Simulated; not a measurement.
**GdB2Rh3: parallel and opposed starts**

A self-consistent run ends on one state, which hangs on the start. Several orders of GdB2Rh3 are therefore started and their energies compared.

Program: an electronic-structure code. Level of theory: LDA with U = 6 eV on Gd f; plane-wave spin-polarised DFT, collinear, default PAW files, self-consistent single point. Results are calculated unless marked as measured.

In doubt: warnings of the run leave room for a lower electronic state (steps 3, 4, 5), so energies may not be the lowest and differences between runs may mislead.

## 1. Starting point

Symmetry: P6/mmm, No. 191, hexagonal system. The conventional cell has a = 5.403 Å, b = 5.403 Å, c = 3.112 Å, α = 90.00°, β = 90.00°, γ = 120.00°. Nearest to Gd lie 2 Gd at 3.11 Å and 12 Rh at 3.12 Å and 6 B at 3.12 Å. Nearest to B lie 6 Rh at 2.20 Å and 5 B at 3.11 to 3.12 Å and 3 Gd at 3.12 Å. Rh has 4 B at 2.20 Å and 6 Rh at 2.70 to 3.11 Å and 4 Gd at 3.12 Å nearest. Farther neighbours are not listed.

Coordinates:

```cif
data_structure
_symmetry_space_group_name_H-M 'P 1'
_symmetry_Int_Tables_number 1
_cell_length_a 5.4030
_cell_length_b 5.4030
_cell_length_c 3.1120
_cell_angle_alpha 90.000
_cell_angle_beta 90.000
_cell_angle_gamma 120.000
_cell_volume 78.68
loop_
_atom_site_label
_atom_site_type_symbol
_atom_site_fract_x
_atom_site_fract_y
_atom_site_fract_z
_atom_site_occupancy
Gd1 Gd 0.00000 0.00000 0.00000 1
B2 B 0.33333 0.66667 0.00000 1
B3 B 0.66667 0.33333 0.00000 1
Rh4 Rh 0.50000 0.00000 0.50000 1
Rh5 Rh 0.50000 0.50000 0.50000 1
Rh6 Rh 0.00000 0.50000 0.50000 1
```

## 2. Run 1 (ferro +)

The density is converged from the given moments; the state reached depends on that start.

All moments start parallel, the simplest order.

Contents of input.yaml:

```yaml
crystal:
  lattice:
    - [5.403, 0.0, 0.0]
    - [-2.7015, 4.6791352566, 0.0]
    - [0.0, 0.0, 3.112]
  atoms:
    - { symbol: Gd, position: [0.0, 0.0, 0.0], spin: 7.0 }
    - { symbol: B, position: [0.3333333333, 0.6666666667, 0.0] }
    - { symbol: B, position: [0.6666666667, 0.3333333333, 0.0] }
    - { symbol: Rh, position: [0.5, 0.0, 0.5] }
    - { symbol: Rh, position: [0.5, 0.5, 0.5] }
    - { symbol: Rh, position: [0.0, 0.5, 0.5] }
magnetization:
  spin_polarized: true
kpoints:
  mp_grid: { grid: [8, 8, 12] }
hamiltonian:
  xc: lda
  hubbard:
    sites: [{ species: Gd, l: f, u_eff: 6.0 }]
    projectors: ortho-atomic
scf:
  occupations: { method: fermi_dirac, width: 0.05 }
checkpoint:
  write: ground.run
  compress: false
  write_wavefunctions: false
  write_every: 100000
```

Started as:

```sh
dft run input.yaml --threads 4 --pin off --max-ram 8192MiB --backend cpu --events-out ev --progress --plain --runs-dir out
```

Numbers of over 12 decimals in the logs are rounded to 6 here.

Log:

```text
Engine: dft, aarch64-unknown-linux-gnu
Pseudopotentials: kind: paw
Pseudopotential: Gd, paw, valence charge 18, recommended cutoff 420 eV (normal), Gd.paw
Pseudopotential: B, paw, valence charge 3, recommended cutoff 420 eV (normal), B.paw
Pseudopotential: Rh, paw, valence charge 17, recommended cutoff 420 eV (normal), Rh.paw
Functional definition: SPW92
  exchange = slater_x
  correlation = pw_c
Crystal: 6 atoms, lattice volume = 78.676 Å³
Basis set: ecut = 420 eV, 1553 PW (Γ)
Bands: 50, of which v1, the nominal top of the filled ones, is band 38 counted from 1 (37 counted from 0)
Symmetry: 24 space group operations
Space group: P6/mmm (ITA 191), of the structure as read, at distance tolerance 4.3e-5 Å
Magnetic group: BNS 191.233 (UNI 1463), of the structure as read, at distance tolerance 4.3e-5 Å
k-points: 70 of 768
Non-local potential: Gd, projectors of the file, l = 0: 3, l = 1: 2, l = 2: 2, l = 3: 3
Non-local potential: B, projectors of the file, l = 0: 2, l = 1: 2, l = 2: 1
Non-local potential: Rh, projectors of the file, l = 0: 3, l = 1: 2, l = 2: 2, l = 3: 1
PAW form: soft (Blöchl's): semilocal exchange-correlation on the pseudo side does not see the compensation charge
PAW frozen core: Gd, regenerated for the run's functional, and the local potential with it (the file was generated under x = pbe(κ = 0.804, μ = 0.219515), c = pbe(β = 0.066725))
PAW frozen core: B, regenerated for the run's functional, and the local potential with it (the file was generated under x = pbe(κ = 0.804, μ = 0.219515), c = pbe(β = 0.066725))
PAW frozen core: Rh, regenerated for the run's functional, and the local potential with it (the file was generated under x = pbe(κ = 0.804, μ = 0.219515), c = pbe(β = 0.066725))
PAW one-centre angular grid: Gd, 590 points (default); XC on 64 Gauss nodes
PAW one-centre angular grid: B, 110 points (default); XC on 64 Gauss nodes
PAW one-centre angular grid: Rh, 590 points (default); XC on 64 Gauss nodes
Initial density: superposition of atomic densities (chi_scale 0.1, normalization cell, long waves kept (reshape's long-wave potential 0.00 eV rms))
Starting moments: Σ|m| = 7 μB on 1 of 6 sites
Initial wavefunctions: pseudopotential atomic-orbital guess
Functional: x = slater, c = lda
SCF iter   1: F=—  HF=-28278.186909 eV  |F-HF|=—  |Δ(HF+E_count)|=         —  Δρ=1.31e-1 (↑1.31e-1 ↓1.27e-1)  dr2=8.76e1  dr2_m=1.27e-1  M=6.902 μB ∫|m|=7.167 μB  β_m=0.30  ethr=3.10e-3  ⟨swp⟩=6.2  Hψ=23949  notcnv=0  defer=3
Mixer restart at iter 1: flushing history
preconditioner: auto → Kerker (q_TF=auto, 2.707 Å⁻¹)  [metal: Δε(μ)=0.020 eV  Ē_g=9.373 eV  σ=0.050 eV  W_gap=0.10  n_scr=32 (ndim 8)  ℏωp=29.3 eV  f_vac=0.000  D(μ)=3.28/eV (n_scr^D=32)]
spin=Collinear: Kerker preconditioning applied to the charge; magnetization (m = ρ↑ − ρ↓) channel mixes plain (no charge-response kernel on spin).
SCF iter   2: F=—  HF=-28266.718244 eV  |F-HF|=—  |Δ(HF+E_count)|=    1.15e1  Δρ=4.54e-2 (↑4.26e-2 ↓4.54e-2)  dr2=8.15e0  dr2_m=1.46e-1  M=7.227 μB ∫|m|=7.304 μB  β_m=0.36  ethr=3.10e-3  ⟨swp⟩=3.2  Hψ=15602  notcnv=0  defer=315
SCF iter   3: F=—  HF=-28265.790036 eV  |F-HF|=—  |Δ(HF+E_count)|=   9.28e-1  Δρ=2.07e-2 (↑1.44e-2 ↓2.07e-2)  dr2=2.38e-1  dr2_m=1.02e-1  M=7.128 μB ∫|m|=7.257 μB  β_m=0.61  ethr=3.10e-3  ⟨swp⟩=2.6  Hψ=12563  notcnv=0  defer=318
SCF iter   4: F=—  HF=-28266.333483 eV  |F-HF|=—  |Δ(HF+E_count)|=   5.43e-1  Δρ=1.09e-2 (↑4.69e-3 ↓1.09e-2)  dr2=1.07e-1  dr2_m=1.73e-2  M=7.124 μB ∫|m|=7.305 μB  β_m=0.70  ethr=3.18e-4  ⟨swp⟩=2.3  Hψ=13906  notcnv=0  defer=320
SCF iter   5: F=—  HF=-28266.452591 eV  |F-HF|=—  |Δ(HF+E_count)|=   1.19e-1  Δρ=3.13e-3 (↑2.36e-3 ↓3.13e-3)  dr2=1.59e-2  dr2_m=1.50e-3  M=7.134 μB ∫|m|=7.345 μB  β_m=0.85  ethr=1.43e-4  ⟨swp⟩=2.8  Hψ=12749  notcnv=0  defer=320
SCF iter   6: F=—  HF=-28266.450237 eV  |F-HF|=—  |Δ(HF+E_count)|=   2.35e-3  Δρ=9.35e-4 (↑9.35e-4 ↓6.16e-4)  dr2=1.75e-3  dr2_m=8.91e-5  M=7.165 μB ∫|m|=7.367 μB  β_m=0.78  ethr=2.12e-5  ⟨swp⟩=2.4  Hψ=12401  notcnv=0  defer=310
SCF iter   7: F=—  HF=-28266.449506 eV  |F-HF|=—  |Δ(HF+E_count)|=   7.31e-4  Δρ=4.67e-4 (↑4.38e-4 ↓4.67e-4)  dr2=4.94e-4  dr2_m=5.55e-5  M=7.164 μB ∫|m|=7.370 μB  β_m=0.89  ethr=2.33e-6  ⟨swp⟩=2.0  Hψ=10762  notcnv=0  defer=310
SCF iter   8: F=—  HF=-28266.449451 eV  |F-HF|=—  |Δ(HF+E_count)|=   5.51e-5  Δρ=1.57e-4 (↑1.33e-4 ↓1.57e-4)  dr2=4.63e-5  dr2_m=2.50e-6  M=7.169 μB ∫|m|=7.377 μB  β_m=0.95  ethr=6.58e-7  ⟨swp⟩=2.0  Hψ=10814  notcnv=0  defer=310
SCF iter   9: F=—  HF=-28266.449451 eV  |F-HF|=—  |Δ(HF+E_count)|=   2.90e-7  Δρ=3.67e-5 (↑3.62e-5 ↓3.67e-5)  dr2=3.44e-6  dr2_m=1.82e-7  M=7.169 μB ∫|m|=7.377 μB  β_m=0.97  ethr=6.17e-8  ⟨swp⟩=2.0  Hψ=8404  notcnv=0  defer=310
SCF iter  10: F=—  HF=-28266.449451 eV  |F-HF|=—  |Δ(HF+E_count)|=   5.33e-7  Δρ=7.01e-6 (↑4.70e-6 ↓7.01e-6)  dr2=1.09e-7  dr2_m=6.79e-9  M=7.169 μB ∫|m|=7.377 μB  β_m=0.99  ethr=4.58e-9  ⟨swp⟩=2.0  Hψ=10563  notcnv=0  defer=310
SCF iter  11: F=-28266.449451 eV  HF=-28266.449451 eV  |F-HF|=1.02e-8  |Δ(HF+E_count)|=   1.15e-8  Δρ=2.69e-6 (↑2.09e-6 ↓2.69e-6)  dr2=1.57e-8  dr2_m=7.25e-10  M=7.169 μB ∫|m|=7.377 μB  ethr=1.33e-10  ⟨swp⟩=1.8  Hψ=19253  notcnv=0
SCF 1 converged in 11 iterations: F = -28266.449451 eV  dr2 = 1.57e-8
  greatest PAW one-centre occupation: 1.000 electrons in one spin orbital (limit 2), on the Rh atom at site 5 (counted from 0), in its partial waves of l = 0
SCF converged after 11 iterations
Magnetization: 7.1689 μB (41.0845 up, 33.9155 down)
Absolute magnetization: 7.3758 μB (∫|ρ↑−ρ↓|, with the PAW one-centre terms)
Spin contamination: 0.0531 ħ² per cell (⟨S²⟩ above its minimum at these occupations)
Per-site moments (μB) at R_I (Å): [(7.118743, 1.2837), (-0.00601833, 0.908796), (-0.00601833, 0.908796), (-0.027228, 0.908796), (-0.027228, 0.908796), (-0.027228, 0.908796)]
Free energy (F): -28266.449451 eV
Harris-Foulkes:  -28266.449451 eV  (|F-HF|=1.02e-8)
Internal energy: -28266.429788 eV  (E = F + TS)
E sigma→0 (E₀):  -28266.439619 eV
Entropy (-TS):   -0.019663 eV (-3.277 meV/atom)
Fermi energy:    18.644870 eV
--- Per-component energies (eV) ---
  E_band       = -314.192965
  E_kinetic    = 2226.928871
  E_local      = -7230.910136  (includes V_loc(G=0)·N_el)
  E_nonlocal   = 1395.677692
  E_hartree    = 2710.125890
  E_xc         = -961.841535
  E_vxc        = -1169.256965  (∫ρ·V_xc dr)
  E_hubbard    = 0.141061  (on-site DFT+U / exact-exchange correction)
  E_vhub       = -20.818891  (the Hubbard potential's part of the band-sum identity)
  E_paw        = -16781.022384  (= ΣΔE_a)
  E_vpaw       = -936.075254  (= ΣTr[D̂ρ^β])
  E_aug_tail   = 0.002201  (compensation charges beyond the density's cutoff)
  E_ewald      = -9628.769596
  E_core_change = 3.238148  (= ΣΔE_core)
  E_smearing   = -0.019663  (= −TS)
  E_closure    = -0.000000  (closes the sum)
  Σ components = -28266.449451   (vs F -28266.449451, Δ=0.00e0)
Occupation matrices written to <dir>
```

Run time: 15 s. Hardware: 4 threads of Arm Neoverse V1, shared host; peak memory 0.83 GiB; 51 s of CPU time.

Site moment by atom:

```csv
atom,site moment (μB)
Gd1,7.12
B2,-0.01
B3,-0.01
Rh4,-0.03
Rh5,-0.03
Rh6,-0.03
```

The run ends ferromagnetic, with moments up to 7.12 μB.

## 3. Start 2: antiferro q=(0,0,1/2) +−

Wavevectors q are in fractions of the reciprocal vectors of the first cell as typed.

Now an order with opposed moments, at the same cutoff and smearing.

This order needs a doubled cell of 12 atoms.

input.yaml, the sections that differ from step 2:

```yaml
crystal:
  lattice:
    - [5.403, 0.0, 0.0]
    - [-2.7015, 4.6791352566, 0.0]
    - [0.0, 0.0, 6.224]
  atoms:
    - { symbol: Gd, position: [0.0, 0.0, 0.0], spin: 7.0 }
    - { symbol: Gd, position: [0.0, 0.0, 0.5], spin: -7.0 }
    - { symbol: B, position: [0.3333333333, 0.6666666667, 0.0] }
    - { symbol: B, position: [0.3333333333, 0.6666666667, 0.5] }
    - { symbol: B, position: [0.6666666667, 0.3333333333, 0.0] }
    - { symbol: B, position: [0.6666666667, 0.3333333333, 0.5] }
    - { symbol: Rh, position: [0.5, 0.0, 0.25] }
    - { symbol: Rh, position: [0.5, 0.0, 0.75] }
    - { symbol: Rh, position: [0.5, 0.5, 0.25] }
    - { symbol: Rh, position: [0.5, 0.5, 0.75] }
    - { symbol: Rh, position: [0.0, 0.5, 0.25] }
    - { symbol: Rh, position: [0.0, 0.5, 0.75] }
kpoints:
  mp_grid: { grid: [8, 8, 6] }
output:
  write_density: true
  write_potential: true
  elf: true
  volumetric_format: npy
# magnetization, hamiltonian, scf, checkpoint: as in step 2
```

Log:

```text
[...]
Crystal: 12 atoms, lattice volume = 157.351 Å³
Basis set: ecut = 420 eV, 3051 PW (Γ)
Bands: 99, of which v1, the nominal top of the filled ones, is band 75 counted from 1 (74 counted from 0)
[... 1 set-up line as in the run before ...]
[...]
k-points: 40 of 384
[...]
Starting moments: Σ|m| = 14 μB on 2 of 12 sites
Starting magnetic order: antiferromagnet; a translation exchanges its spin sublattices: spin-degenerate at every k-point
[...]
the translation (0, 0, 0.5) carries every atom to within crystal.symmetry.tolerance of an atom of its element with the starting moment reversed, but both spin channels are solved: the dense FFT box has an odd point count along it
SCF iter   1: F=—  HF=-56556.501236 eV  |F-HF|=—  |Δ(HF+E_count)|=         —  Δρ=1.30e-1 (↑1.30e-1 ↓1.30e-1)  dr2=1.78e2  dr2_m=2.59e-1  M=0.000 μB ∫|m|=14.373 μB  β_m=0.30  ethr=3.10e-3  ⟨swp⟩=6.0  Hψ=26670  notcnv=0  defer=179
[...]
SCF iter  12: F=-56532.860223 eV  HF=-56532.860223 eV  |F-HF|=8.27e-9  |Δ(HF+E_count)|=   6.86e-9  Δρ=9.01e-7 (↑9.01e-7 ↓8.94e-7)  dr2=4.35e-9  dr2_m=1.88e-10  M=-0.000 μB ∫|m|=14.324 μB  ethr=5.79e-11  ⟨swp⟩=8.7  Hψ=31412  notcnv=0
SCF 1 converged in 12 iterations: F = -56532.860223 eV  dr2 = 4.35e-9
[...]
WARN: an SCF from ferromagnetic starting moments (-7.00, -7.00, 0.00, 0.00, 0.00, 0.00, 0.00, 0.00, 0.00, 0.00, 0.00, 0.00 Bohr magnetons, atom by atom) was not made, by what the run has read of turns of its moments that order reads lower: the deck asks for what bars it, or types moments that do (magnetization.spin_polarized, in the input reference, names some of the keys), or the run goes by scf.lower_state_search: light, the default, which as a rule tries one only behind a close that has lost an order of both signs, or on which an open d or half-filled 4f shell of a PAW file has lost a moment that was set nearer to Hund's than to what is left; [rest of the remark cut]
SCF converged after 12 iterations
Magnetization: -0.0000 μB (75.0000 up, 75.0000 down)
Absolute magnetization: 14.3237 μB (∫|ρ↑−ρ↓|, with the PAW one-centre terms)
[...]
Per-site moments (μB) at R_I (Å): [(7.051167, 1.2837), (-7.051170, 1.2837), (-0.00392135, 0.908796), (0.00392137, 0.908796), (-0.00392135, 0.908796), (0.00392137, 0.908796), (6.683026381178777e-8, 0.908796), (6.683026386492646e-8, 0.908796), (6.683026372797084e-8, 0.908796), (6.683026383378379e-8, 0.908796), (6.683026396601594e-8, 0.908796), (6.683026406277332e-8, 0.908796)]
Free energy (F): -56532.860223 eV
[...]
Internal energy: -56532.823772 eV  (E = F + TS)
E sigma→0 (E₀):  -56532.841998 eV
Entropy (-TS):   -0.036450 eV (-3.038 meV/atom)
Fermi energy:    18.672064 eV
[...]
--- Band table (eV; the first three rows and the last of 80) ---
  k-point 0 ↑: bands = [... 71 lower, 17.8887, 17.8887, 18.0279, 18.0279, 18.1542, 18.4494, 18.4494, 19.2728, ... 20 higher]
  k-point 1 ↑: bands = [... 71 lower, 18.0219, 18.0219, 18.2217, 18.4044, 18.4044, 18.8653, 18.8653, 19.2991, ... 20 higher]
  k-point 2 ↑: bands = [... 71 lower, 18.3655, 18.3655, 18.4335, 18.8513, 18.8513, 19.1865, 19.3055, 19.3231, ... 20 higher]
  k-point 39 ↓: bands = [... 71 lower, 17.0919, 17.1124, 18.2841, 18.2864, 20.5050, 20.5267, 20.6164, 20.7756, ... 20 higher]
Occupation matrices written to <dir>
```

Run time: 45 s. Hardware: 4 threads; peak memory 1.5 GiB.

Site moment by atom:

```csv
atom,site moment (μB)
Gd1,7.05
Gd2,-7.05
B3,0.00
B4,0.00
B5,0.00
B6,0.00
Rh7,0.00
Rh8,0.00
Rh9,0.00
Rh10,0.00
Rh11,0.00
Rh12,0.00
```

The run ends antiferromagnetic, with moments up to 7.05 μB, 3.22 meV an atom above the first run in free energy.

## 4. Run 3 (antiferro q=(0,1/2,0) +−)

A self-consistent run from these starting moments shows which magnetic state they lead to.

This order needs a doubled cell of 12 atoms.

This run holds the same structure in another cell (b 5.403 → 10.806 Å, c 6.224 → 3.112 Å).

input.yaml, the sections that differ from step 3:

```yaml
crystal:
  lattice:
    - [5.403, 0.0, 0.0]
    - [-5.403, 9.3582705132, 0.0]
    - [0.0, 0.0, 3.112]
  atoms:
    - { symbol: Gd, position: [0.0, 0.0, 0.0], spin: 7.0 }
    - { symbol: Gd, position: [0.0, 0.5, 0.0], spin: -7.0 }
    - { symbol: B, position: [0.3333333333, 0.3333333334, 0.0] }
    - { symbol: B, position: [0.3333333333, 0.8333333333, 0.0] }
    - { symbol: B, position: [0.6666666667, 0.1666666666, 0.0] }
    - { symbol: B, position: [0.6666666667, 0.6666666666, 0.0] }
    - { symbol: Rh, position: [0.5, 0.0, 0.5] }
    - { symbol: Rh, position: [0.5, 0.5, 0.5] }
    - { symbol: Rh, position: [0.5, 0.25, 0.5] }
    - { symbol: Rh, position: [0.5, 0.75, 0.5] }
    - { symbol: Rh, position: [0.0, 0.25, 0.5] }
    - { symbol: Rh, position: [0.0, 0.75, 0.5] }
kpoints:
  mp_grid: { grid: [8, 4, 12] }
# magnetization, hamiltonian, scf, checkpoint: as in step 3
# output: removed
```

Log:

```text
[...]
Crystal: 12 atoms, lattice volume = 157.351 Å³
Basis set: ecut = 420 eV, 3079 PW (Γ)
Bands: 99, of which v1, the nominal top of the filled ones, is band 75 counted from 1 (74 counted from 0)
Symmetry: 8 space group operations
[...]
k-points: 91 of 384
[...]
Starting moments: Σ|m| = 14 μB on 2 of 12 sites
[...]
Free energy (F): -56532.886307 eV
[...]
Internal energy: -56532.845965 eV  (E = F + TS)
E sigma→0 (E₀):  -56532.866136 eV
Entropy (-TS):   -0.040342 eV (-3.362 meV/atom)
Fermi energy:    18.636801 eV
[...]
Occupation matrices written to <dir>
[key lines of the parts left out:]
SCF converged after 13 iterations
Magnetization: 0.0000 μB (75.0000 up, 75.0000 down)
```

Run time: 93 s. Hardware: 4 threads; peak memory 2.6 GiB; 6.1 min of CPU time.

Site moment by atom:

```csv
atom,site moment (μB)
Gd1,7.10
Gd2,-7.10
B3,0.00
B4,0.00
B5,0.00
B6,0.00
Rh7,-0.02
Rh8,0.02
Rh9,0.00
Rh10,0.00
Rh11,0.00
Rh12,0.00
```

The run ends antiferromagnetic, with moments up to 7.10 μB, 1.05 meV an atom above the first run in free energy.

## 5. Order 4, typed as antiferro q=(0,1/2,1/2) +−

This order needs a doubled cell of 12 atoms.

This run holds the same structure in another cell (c 3.112 → 6.235 Å, α 90.0 → 29.9°, β 90.0 → 115.7°).

input.yaml, the sections that differ from step 4:

```yaml
crystal:
  lattice:
    - [5.403, 0.0, 0.0]
    - [-5.403, 9.3582705132, 0.0]
    - [-2.7015, 4.6791352566, 3.112]
  atoms:
    - { symbol: Gd, position: [0.0, 0.0, 0.0], spin: 7.0 }
    - { symbol: Gd, position: [0.0, 0.5, 0.0], spin: -7.0 }
    - { symbol: B, position: [0.3333333333, 0.3333333334, 0.0] }
    - { symbol: B, position: [0.3333333333, 0.8333333333, 0.0] }
    - { symbol: B, position: [0.6666666667, 0.1666666666, 0.0] }
    - { symbol: B, position: [0.6666666667, 0.6666666666, 0.0] }
    - { symbol: Rh, position: [0.5, 0.75, 0.5] }
    - { symbol: Rh, position: [0.5, 0.25, 0.5] }
    - { symbol: Rh, position: [0.5, 0.0, 0.5] }
    - { symbol: Rh, position: [0.5, 0.5, 0.5] }
    - { symbol: Rh, position: [0.0, 0.0, 0.5] }
    - { symbol: Rh, position: [0.0, 0.5, 0.5] }
kpoints:
  mp_grid: { grid: [8, 8, 16] }
# magnetization, hamiltonian, scf, checkpoint: as in step 4
```

Log:

```text
[...]
Crystal: 12 atoms, lattice volume = 157.351 Å³
Basis set: ecut = 420 eV, 3109 PW (Γ)
Bands: 99, of which v1, the nominal top of the filled ones, is band 75 counted from 1 (74 counted from 0)
[... 1 set-up line as in the run before ...]
[...]
k-points: 189 of 1024
[...]
Starting moments: Σ|m| = 14 μB on 2 of 12 sites
[...]
Free energy (F): -56532.849714 eV
[...]
Internal energy: -56532.807756 eV  (E = F + TS)
E sigma→0 (E₀):  -56532.828735 eV
Entropy (-TS):   -0.041957 eV (-3.496 meV/atom)
Fermi energy:    18.691403 eV
[...]
Occupation matrices written to <dir>
[key lines of the parts left out:]
SCF converged after 12 iterations
Magnetization: -0.0000 μB (75.0000 up, 75.0000 down)
```

The job ended after 3 min (4 threads; peak memory 4.7 GiB).

The run ends antiferromagnetic, with moments up to 7.05 μB, 4.10 meV an atom above the first run in free energy.

## 6. The states side by side

Lowest of the starts tried; no proof of the ground state. Ranking, by row:

```csv
typed order,final state,order kept,energy over the lowest (meV an atom),energy (meV a magnetic atom),largest moment (μB),net moment (μB a cell),atoms
ferro +,ferromagnetic,yes,0,0,7.119,7.169,6
"antiferro q=(0,1/2,0) +-",antiferromagnetic,yes,1.049,6.297,7.099,0,12
"antiferro q=(0,0,1/2) +-",antiferromagnetic,yes,3.223,19.34,7.051,0,12
"antiferro q=(0,1/2,1/2) +-",antiferromagnetic,yes,4.099,24.59,7.053,0,12
```

## 7. Check by the couplings

Couplings from a run on the lowest state (constrained moments), the nearest shells, then any above a tenth of the largest J:

```csv
pair,distance (Å),mean J (meV),range within the shell (meV)
Gd–Gd,3.11,3.12,0
Gd–Gd,5.40,0.270,0
Gd–Gd,6.22,0.818,0
Gd–Gd,6.24,0.185,0
Gd–Gd,8.24,0.00768,0
Gd–Gd,9.34,0.313,0
Gd–Gd,9.36,0.0303,0
Gd–Gd,9.86,0.0141,0
```

With E = −Σ J e·e over ordered pairs, summed pair by pair out to 10.81 Å, the orders cost (meV a magnetic atom):

```csv
typed order,self-consistent,from the couplings
ferro +,0.0,0.0
"antiferro q=(0,1/2,0) +-",6.3,5.9
"antiferro q=(0,0,1/2) +-",19.3,18.7
"antiferro q=(0,1/2,1/2) +-",24.6,17.9
```

## 8. Summary of results

| Property | Result |
| --- | --- |
| lowest state found | ferromagnetic (typed ferro +) |
| largest site moment in that state | 7.12 μB |
| net moment a cell in that state | 7.17 μB |
| next state | antiferromagnetic, 6.30 meV a magnetic atom higher |

Of the runs that finished, the ferromagnetic state from the start «ferro +» lies lowest, with moments up to 7.12 μB, 6.3 meV a magnetic atom below the next, an antiferromagnetic state. The moments on Gd change by no more than 1 % between the orders, so they keep their size. The couplings rank the orders otherwise than the self-consistent runs; why was not tested.

Caveats: The k meshes of the cells are not all equivalent, which blurs small differences. Only free energies at a smearing of 0.05 eV are compared; with states at the Fermi level the differences shift at zero width. Only 4 distinct collinear end states were compared; further patterns, canted and longer-period orders are not in the ranking. The cell is a database entry; whether it is the phase that this substance takes at low temperature was not checked, so the results belong to this structure alone. The 4f shell is half filled, so it carries no orbital moment to first order.

[Logs and program files are shortened in this print: banners, set-up blocks, solver, clock and traceback lines can be left out without a mark of their own.]

[Logs are printed without paths, hosts, clocks, repeated set-up lines and the standing remarks that a program may print on its own settings, such as how far it seeks lower states.]

[Hosts, paths, dates, database ids (printed as entryN), source tags and the programs' standing remarks are cut or masked in the printed files.]

[Where a cell is said to come from a database of computed structures, the database is the Materials Project.]
